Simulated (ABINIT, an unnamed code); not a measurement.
## CaO (P6_3/mmc): bands and cutoff in G0W0 with ABINIT

Aim: raise bands and screening cutoff together for CaO (P6_3/mmc) and follow gap and time.

Method: LDA and many-body steps on it, plane waves, in ABINIT 10.8.3.

## (1) Starting point

It takes space group P6_3/mmc (No. 194, hexagonal). Conventional cell: a = 3.992 Å, b = 3.992 Å, c = 4.785 Å, α = 90.00°, β = 90.00°, γ = 120.00°. Nearest to Ca lie 5 O at 2.30 to 2.39 Å. O has 5 Ca at 2.30 to 2.39 Å nearest. Farther neighbours and most contacts between anions are not listed.

The cell and positions are those that the Materials Project relaxed with its own functionals (PBE, PBE+U or r2SCAN), kept fixed. This is not the form that CaO usually takes at ambient conditions.

## (2) Empty states on the mesh, 3×3×2 mesh, 131 bands

This step: ABINIT 10.8.3; DFT, LDA, plane waves, norm-conserving pseudopotentials.

The sums over transitions need many empty states on a uniform mesh; this step solves for them.

run.abi reads:

```
acell 3*1.0 Angstrom
rprim 
  3.991975824494 -0.000000000024 0.000000000000
  -1.995987912227 3.457152475317 0.000000000000
  0.000000000000 0.000000000000 4.784840010000
ntypat 2
znucl 20 8
natom 4
typat 1 1 2 2
xred 
  0.333333333333 0.666666666667 0.750000000000
  0.666666666667 0.333333333333 0.250000000000
  0.333333333333 0.666666666667 0.250000000000
  0.666666666667 0.333333333333 0.750000000000
pp_dirpath "pseudos"
pseudos "Ca.upf, O.upf"
ecut 36
ngkpt 3 3 2
nshiftk 1
shiftk 0 0 0
kptopt 1
chksymbreak 0
irdden 1
istwfk *1
nband 131
prtvol 0
optdriver 6
gwr_task "HDIAGO"
paral_kgb 0
occopt 1
indata_prefix "in"
outdata_prefix "out"
tmpdata_prefix "tmp"
```

Run with:

```bash
$ OMP_NUM_THREADS=1 mpirun -n 4 abinit run.abi > log
```

The program printed:

```text
.Version 10.8.3 of ABINIT. v10.8.2 released Aug 2026.

 Symmetries : space group P6_3/m m c (#194); Bravais hP (primitive hexag.)
[... echo of the input left out ...]
== DATASET  1 ==================================================================
-   mpi_nproc: 4, omp_nthreads: 1 (-1 if OMP is not activated)

--- !DatasetInfo
iteration_state: {dtset: 1, }
dimensions: {natom: 4, nkpt: 6, mband: 131, nsppol: 1, nspinor: 1, nspden: 1, mpw: 4632, }
cutoff_energies: {ecut:  36.0, pawecutdg:  -1.0, }
[...]
Direct band gap semiconductor
 Fundamental gap:     3.023 (eV)
   VBM:     3.209 (eV) at k: [ 0.0000E+00,  0.0000E+00,  0.0000E+00]
   CBM:     6.231 (eV) at k: [ 0.0000E+00,  0.0000E+00,  0.0000E+00]
 Direct gap:         3.023 (eV) at k: [ 0.0000E+00,  0.0000E+00,  0.0000E+00]

== END DATASET(S) ==============================================================
================================================================================

 -outvars: echo values of variables after computation  --------
           etotal      0.0000000000E+00
            nband         131
             nkpt           6
          spgroup         194
 [... the other variables as echoed above ...]

 Calculation completed.
```

Wall time 2.3 min (4 MPI ranks of Arm Neoverse V2, shared host); peak memory 4.8 GiB; 9 min of CPU time.

This step gave:

- gap: 3.023 eV
- k of the valence top: 0, 0, 0
- k of the conduction bottom: 0, 0, 0
- least direct gap: 3.023 eV
- k points computed: 6
- lowest point of the top converged band, above the valence top: 69.7005 eV

On this mesh the gap is 3.023 eV.

The density comes from a self-consistent run that is not shown.

## (3) Screening, 3×3×2 mesh, 29 bands, screening to 62.6 eV

The RPA dielectric matrix is built and inverted for each q.

This step: RPA screening on LDA, plane waves, norm-conserving pseudopotentials.

run.abi: that of step 2 with these lines changed.

```diff
@@ -22,10 +22,11 @@
 chksymbreak 0
-irdden 1
 istwfk *1
-nband 131
-prtvol 0
-optdriver 6
-gwr_task "HDIAGO"
-paral_kgb 0
 occopt 1
+irdwfk 1
+optdriver 3
+nband 29
+ecuteps 2.3
+inclvkb 2
+awtr 1
+symchi 1
 indata_prefix "in"
```

The program printed:

```text
.Version 10.8.3 of ABINIT. v10.8.2 released Aug 2026.

 Symmetries : space group P6_3/m m c (#194); Bravais hP (primitive hexag.)
[... echo of the input left out ...]
== DATASET  1 ==================================================================
-   mpi_nproc: 4, omp_nthreads: 1 (-1 if OMP is not activated)

--- !DatasetInfo
iteration_state: {dtset: 1, }
dimensions: {natom: 4, nkpt: 6, mband: 29, nsppol: 1, nspinor: 1, nspden: 1, mpw: 4632, }
cutoff_energies: {ecut:  36.0, pawecutdg:  -1.0, }
electrons: {nelect:   3.20000000E+01, charge:   0.00000000E+00, occopt:   1.00000000E+00, tsmear:   1.00000000E-02, }

 SCREENING: Calculation of the susceptibility and dielectric matrices

 Based on a program developped by R.W. Godby, V. Olevano, G. Onida, and L. Reining.
 Incorporated in ABINIT by V. Olevano, G.-M. Rignanese, and M. Torrent.
.Using double precision arithmetic ; gwpc =  8

[... cell and pseudopotentials left out ...]
--------------------------------------------------------------------------------

 ==== K-mesh for the wavefunctions ====
 Number of points in the irreducible wedge :     6
[... list of points left out ...]
 Together with 24 symmetry operations and time-reversal symmetry
 yields    18 points in the full Brillouin Zone.

 ==== Q-mesh for the screening function ====
 Number of points in the irreducible wedge :     6
[... list of points left out ...]
 Together with 24 symmetry operations and time-reversal symmetry
 yields    18 points in the full Brillouin Zone.

 setmesh: FFT mesh size selected  =    24x   24x   32
          total number of points  =        18432

 vcoul_init : cutoff-mode = AUXILIARY_FUNCTION
 q-points for optical limit:   1
     1)      0.000010    0.000020    0.000030

- screening: taking advantage of time-reversal symmetry
- Maximum band index for partially occupied states nbvw = 16
- Remaining bands to be divided among processors   nbcw = 13
- Number of bands treated by each node ~3

 Number of electrons calculated from density =   32.0000; Expected =   32.0000
 average of density, n =  0.071809
 r_s =    1.4925
 omega_plasma =   25.8491 [eV]

 calculating chi0 at frequencies [eV] :
  1    0.000000E+00    0.000000E+00
  2    0.000000E+00    2.584910E+01

--------------------------------------------------------------------------------
  q-point number  1        q = ( 0.000000, 0.000000, 0.000000) [r.l.u.]
--------------------------------------------------------------------------------
[... chi0 elements left out ...]
 For q-point:  0.000010 0.000020 0.000030
  dielectric constant =   3.3382
  dielectric constant without local fields =   3.5661

  Average fulfillment of the sum rule on Im[epsilon] for q-point    1 :     20.16  [%]
[... wings left out ...]
  q-point number  2        q = ( 0.333333, 0.000000, 0.000000) [r.l.u.]
--------------------------------------------------------------------------------
[... chi0 elements left out ...]
  Average fulfillment of the sum rule on Im[epsilon] for q-point    2 :     31.50  [%]

 [... 4 further q-points ...]
```

Elapsed: 3.7 s, on 4 MPI ranks; peak memory 0.52 GiB; 15 s of CPU time.

Numbers from this step:

```
ε∞ with local fields, on this mesh, along the program's q direction : 3.338
the same without local fields                                       : 3.566
plasma frequency                                                    : 25.85 eV
plane waves in the screening matrix                                 : 73
```

Local fields lower ε∞ by 6 %. On a Γ-centred mesh this coarse the value itself is usually too large, while a short band sum pulls it down.

## (4) 29 bands, 62.6 eV

The self-energy is evaluated for the states that the input lists, and the levels follow from it, in one-shot runs by the linearised quasiparticle equation.

This step: G0W0 on LDA, plane waves, norm-conserving pseudopotentials.

run.abi: that of step 3 with these lines changed.

```diff
@@ -25,8 +25,15 @@
 irdwfk 1
-optdriver 3
+optdriver 4
 nband 29
+gwcalctyp 0
+ecutsigx 36
+symsigma 1
+nkptgw 1
+kptgw 
+  0.0000000000 0.0000000000 0.0000000000
+bdgw 
+  15 19
 ecuteps 2.3
-inclvkb 2
-awtr 1
-symchi 1
+irdscr 1
+ppmodel 1
 indata_prefix "in"
```

The program printed:

```text
.Version 10.8.3 of ABINIT. v10.8.2 released Aug 2026.

 Symmetries : space group P6_3/m m c (#194); Bravais hP (primitive hexag.)
[... echo of the input left out ...]
== DATASET  1 ==================================================================
-   mpi_nproc: 4, omp_nthreads: 1 (-1 if OMP is not activated)

--- !DatasetInfo
iteration_state: {dtset: 1, }
dimensions: {natom: 4, nkpt: 6, mband: 29, nsppol: 1, nspinor: 1, nspden: 1, mpw: 4632, }
cutoff_energies: {ecut:  36.0, pawecutdg:  -1.0, }
electrons: {nelect:   3.20000000E+01, charge:   0.00000000E+00, occopt:   1.00000000E+00, tsmear:   1.00000000E-02, }

 SIGMA: Calculation of the GW corrections

 Based on a program developped by R.W. Godby, V. Olevano, G. Onida, and L. Reining.
 Incorporated in ABINIT by V. Olevano, G.-M. Rignanese, and M. Torrent.
.Using double precision arithmetic ; gwpc =  8

[... cell and pseudopotentials left out ...]
--------------------------------------------------------------------------------

 ==== K-mesh for the wavefunctions ====
 Number of points in the irreducible wedge :     6
[... list of points left out ...]
 Together with 24 symmetry operations and time-reversal symmetry
 yields    18 points in the full Brillouin Zone.

 ==== Q-mesh for screening function ====
 Number of points in the irreducible wedge :     6
[... list of points left out ...]
 Together with 24 symmetry operations and time-reversal symmetry
 yields    18 points in the full Brillouin Zone.

 vcoul_init : cutoff-mode = AUXILIARY_FUNCTION
 q-points for optical limit:   1
     1)      0.000010    0.000020    0.000030
 setmesh: FFT mesh size selected  =    36x   36x   50
          total number of points  =        64800

 Number of electrons calculated from density =   32.0000; Expected =   32.0000
 average of density, n =  0.071809
 r_s =    1.4925
 omega_plasma =   25.8491 [eV]

 === KS Band Gaps ===
  >>>> For spin  1
   Minimum direct gap =   3.0226 [eV], located at k-point      :   0.0000  0.0000  0.0000
   Fundamental gap    =   3.0226 [eV], Top of valence bands at :   0.0000  0.0000  0.0000
                                       Bottom of conduction at :   0.0000  0.0000  0.0000
 SIGMA fundamental parameters:
 PLASMON POLE MODEL  1
 number of plane-waves for SigmaX                 4603
 number of plane-waves for SigmaC and W             73
 number of plane-waves for wavefunctions          4603
 number of bands                                    29
 number of independent spin polarizations            1
 number of spinorial components                      1
 number of k-points in IBZ                           6
 number of q-points in IBZ                           6
 number of symmetry operations                      24
 number of k-points in BZ                           18
 number of q-points in BZ                           18
 number of frequencies for dSigma/dE                 9
 frequency step for dSigma/dE [eV]                0.25
 number of omega for Sigma on real axis              0
 max omega for Sigma on real axis  [eV]           0.00
 zcut for avoiding poles [eV]                     0.10

 EPSILON^-1 parameters (SCR file):
 dimension of the eps^-1 matrix on file             73
 dimension of the eps^-1 matrix used                73
 number of plane-waves for wavefunctions          4603
 number of bands                                    29
 number of q-points in IBZ                           6
 number of frequencies                               2
 number of real frequencies                          1
 number of imag frequencies                          1

 matrix elements of self-energy operator (all in [eV])

 Perturbative Calculation

--- !SelfEnergy_ee
iteration_state: {dtset: 1, }
kpoint     : [   0.000,    0.000,    0.000, ]
spin       : 1
KS_gap     :    3.023
QP_gap     :    4.988
Delta_QP_KS:    1.966
data: !SigmaeeData |
     Band     E0 <VxcDFT>   SigX SigC(E0)      Z dSigC/dE  Sig(E)    E-E0       E
       15   2.107 -17.717 -23.268   4.883   0.772  -0.295 -18.232  -0.516   1.591
       16   3.209 -19.263 -24.613   4.982   0.772  -0.295 -19.547  -0.283   2.925
       17   6.231  -8.815  -4.465  -2.388   0.858  -0.166  -7.132   1.682   7.914
       18   9.232 -13.968  -6.857  -2.832   0.841  -0.189 -10.368   3.601  12.833
       19   9.232 -13.968  -6.857  -2.832   0.841  -0.189 -10.368   3.601  12.833

== END DATASET(S) ==============================================================
================================================================================

 -outvars: echo values of variables after computation  --------
           etotal      0.0000000000E+00
            nband          29
             nkpt           6
          spgroup         194
 [... the other variables as echoed above ...]

 Calculation completed.
```

Elapsed: 2.2 s, on 4 MPI ranks; peak memory 0.13 GiB.

This step gave:

* G0W0 gap on the points computed: 4.989 eV
* starting gap on the mesh: 3.023 eV
* k of the valence top: 0, 0, 0
* k of the conduction bottom: 0, 0, 0
* Z at the valence top: 0.772
* Z at the conduction bottom: 0.858
* least direct G0W0 gap on the computed points: 4.989 eV

The gap on the mesh goes from 3.02 eV to 4.99 eV, a correction of +1.97 eV.

## (5) Screening, 3×3×2 mesh, 59 bands, screening to 114.3 eV

This step: RPA screening on LDA, plane waves, norm-conserving pseudopotentials.

run.abi: that of step 4 with these lines changed.

```diff
@@ -25,15 +25,8 @@
 irdwfk 1
-optdriver 4
-nband 29
-gwcalctyp 0
-ecutsigx 36
-symsigma 1
-nkptgw 1
-kptgw 
-  0.0000000000 0.0000000000 0.0000000000
-bdgw 
-  15 19
-ecuteps 2.3
-irdscr 1
-ppmodel 1
+optdriver 3
+nband 59
+ecuteps 4.2
+inclvkb 2
+awtr 1
+symchi 1
 indata_prefix "in"
```

The program printed:

```text
.Version 10.8.3 of ABINIT. v10.8.2 released Aug 2026.

 Symmetries : space group P6_3/m m c (#194); Bravais hP (primitive hexag.)
[... echo of the input left out ...]
== DATASET  1 ==================================================================
-   mpi_nproc: 4, omp_nthreads: 1 (-1 if OMP is not activated)

--- !DatasetInfo
iteration_state: {dtset: 1, }
dimensions: {natom: 4, nkpt: 6, mband: 59, nsppol: 1, nspinor: 1, nspden: 1, mpw: 4632, }
cutoff_energies: {ecut:  36.0, pawecutdg:  -1.0, }
electrons: {nelect:   3.20000000E+01, charge:   0.00000000E+00, occopt:   1.00000000E+00, tsmear:   1.00000000E-02, }

 SCREENING: Calculation of the susceptibility and dielectric matrices

 Based on a program developped by R.W. Godby, V. Olevano, G. Onida, and L. Reining.
 Incorporated in ABINIT by V. Olevano, G.-M. Rignanese, and M. Torrent.
.Using double precision arithmetic ; gwpc =  8

[... cell and pseudopotentials left out ...]
--------------------------------------------------------------------------------

 ==== K-mesh for the wavefunctions ====
 Number of points in the irreducible wedge :     6
[... list of points left out ...]
 Together with 24 symmetry operations and time-reversal symmetry
 yields    18 points in the full Brillouin Zone.

 ==== Q-mesh for the screening function ====
 Number of points in the irreducible wedge :     6
[... list of points left out ...]
 Together with 24 symmetry operations and time-reversal symmetry
 yields    18 points in the full Brillouin Zone.

 setmesh: FFT mesh size selected  =    24x   24x   36
          total number of points  =        20736

 vcoul_init : cutoff-mode = AUXILIARY_FUNCTION
 q-points for optical limit:   1
     1)      0.000010    0.000020    0.000030

- screening: taking advantage of time-reversal symmetry
- Maximum band index for partially occupied states nbvw = 16
- Remaining bands to be divided among processors   nbcw = 43
- Number of bands treated by each node ~10

 Number of electrons calculated from density =   32.0000; Expected =   32.0000
 average of density, n =  0.071809
 r_s =    1.4925
 omega_plasma =   25.8491 [eV]

 calculating chi0 at frequencies [eV] :
  1    0.000000E+00    0.000000E+00
  2    0.000000E+00    2.584910E+01

--------------------------------------------------------------------------------
  q-point number  1        q = ( 0.000000, 0.000000, 0.000000) [r.l.u.]
--------------------------------------------------------------------------------
[... chi0 elements left out ...]
 For q-point:  0.000010 0.000020 0.000030
  dielectric constant =   3.4479
  dielectric constant without local fields =   3.8338

  Average fulfillment of the sum rule on Im[epsilon] for q-point    1 :     42.43  [%]
[... wings left out ...]
  q-point number  2        q = ( 0.333333, 0.000000, 0.000000) [r.l.u.]
--------------------------------------------------------------------------------
[... chi0 elements left out ...]
  Average fulfillment of the sum rule on Im[epsilon] for q-point    2 :     53.28  [%]

 [... 4 further q-points ...]
```

The job ended after 8.1 s (4 MPI ranks; peak memory 0.6 GiB).

This step gave:

| Item | Value |
| --- | --- |
| ε∞ with local fields, on this mesh, along the program's q direction | 3.448 |
| the same without local fields | 3.834 |
| plasma frequency | 25.85 eV |
| plane waves in the screening matrix | 177 |

(Part 1 of 2 ends here.)

[Paths, hosts, dates, memory and timing lines, banners, echoed tables and standing remarks are left out of the program output.]

[Logs are printed without paths, hosts, clocks, repeated set-up lines and the standing remarks that a program may print on its own settings, such as how far it seeks lower states.]

[Runs of the session that timed out or met a known fault of the program may be left out.]

[Hosts, paths, dates, database ids (printed as entryN), source tags and the programs' standing remarks are cut or masked in the printed files.]

[G0W0 gaps are taken among the corrected bands and points alone; a level outside them can change the order at an edge.]

[Where the unnamed code stands beside ABINIT at settings called matched, ABINIT's density can come from a denser mesh and the files from another edition; pairs whose starting gaps differed by over 0.03 eV were left out, so agreement reads better than it is.]
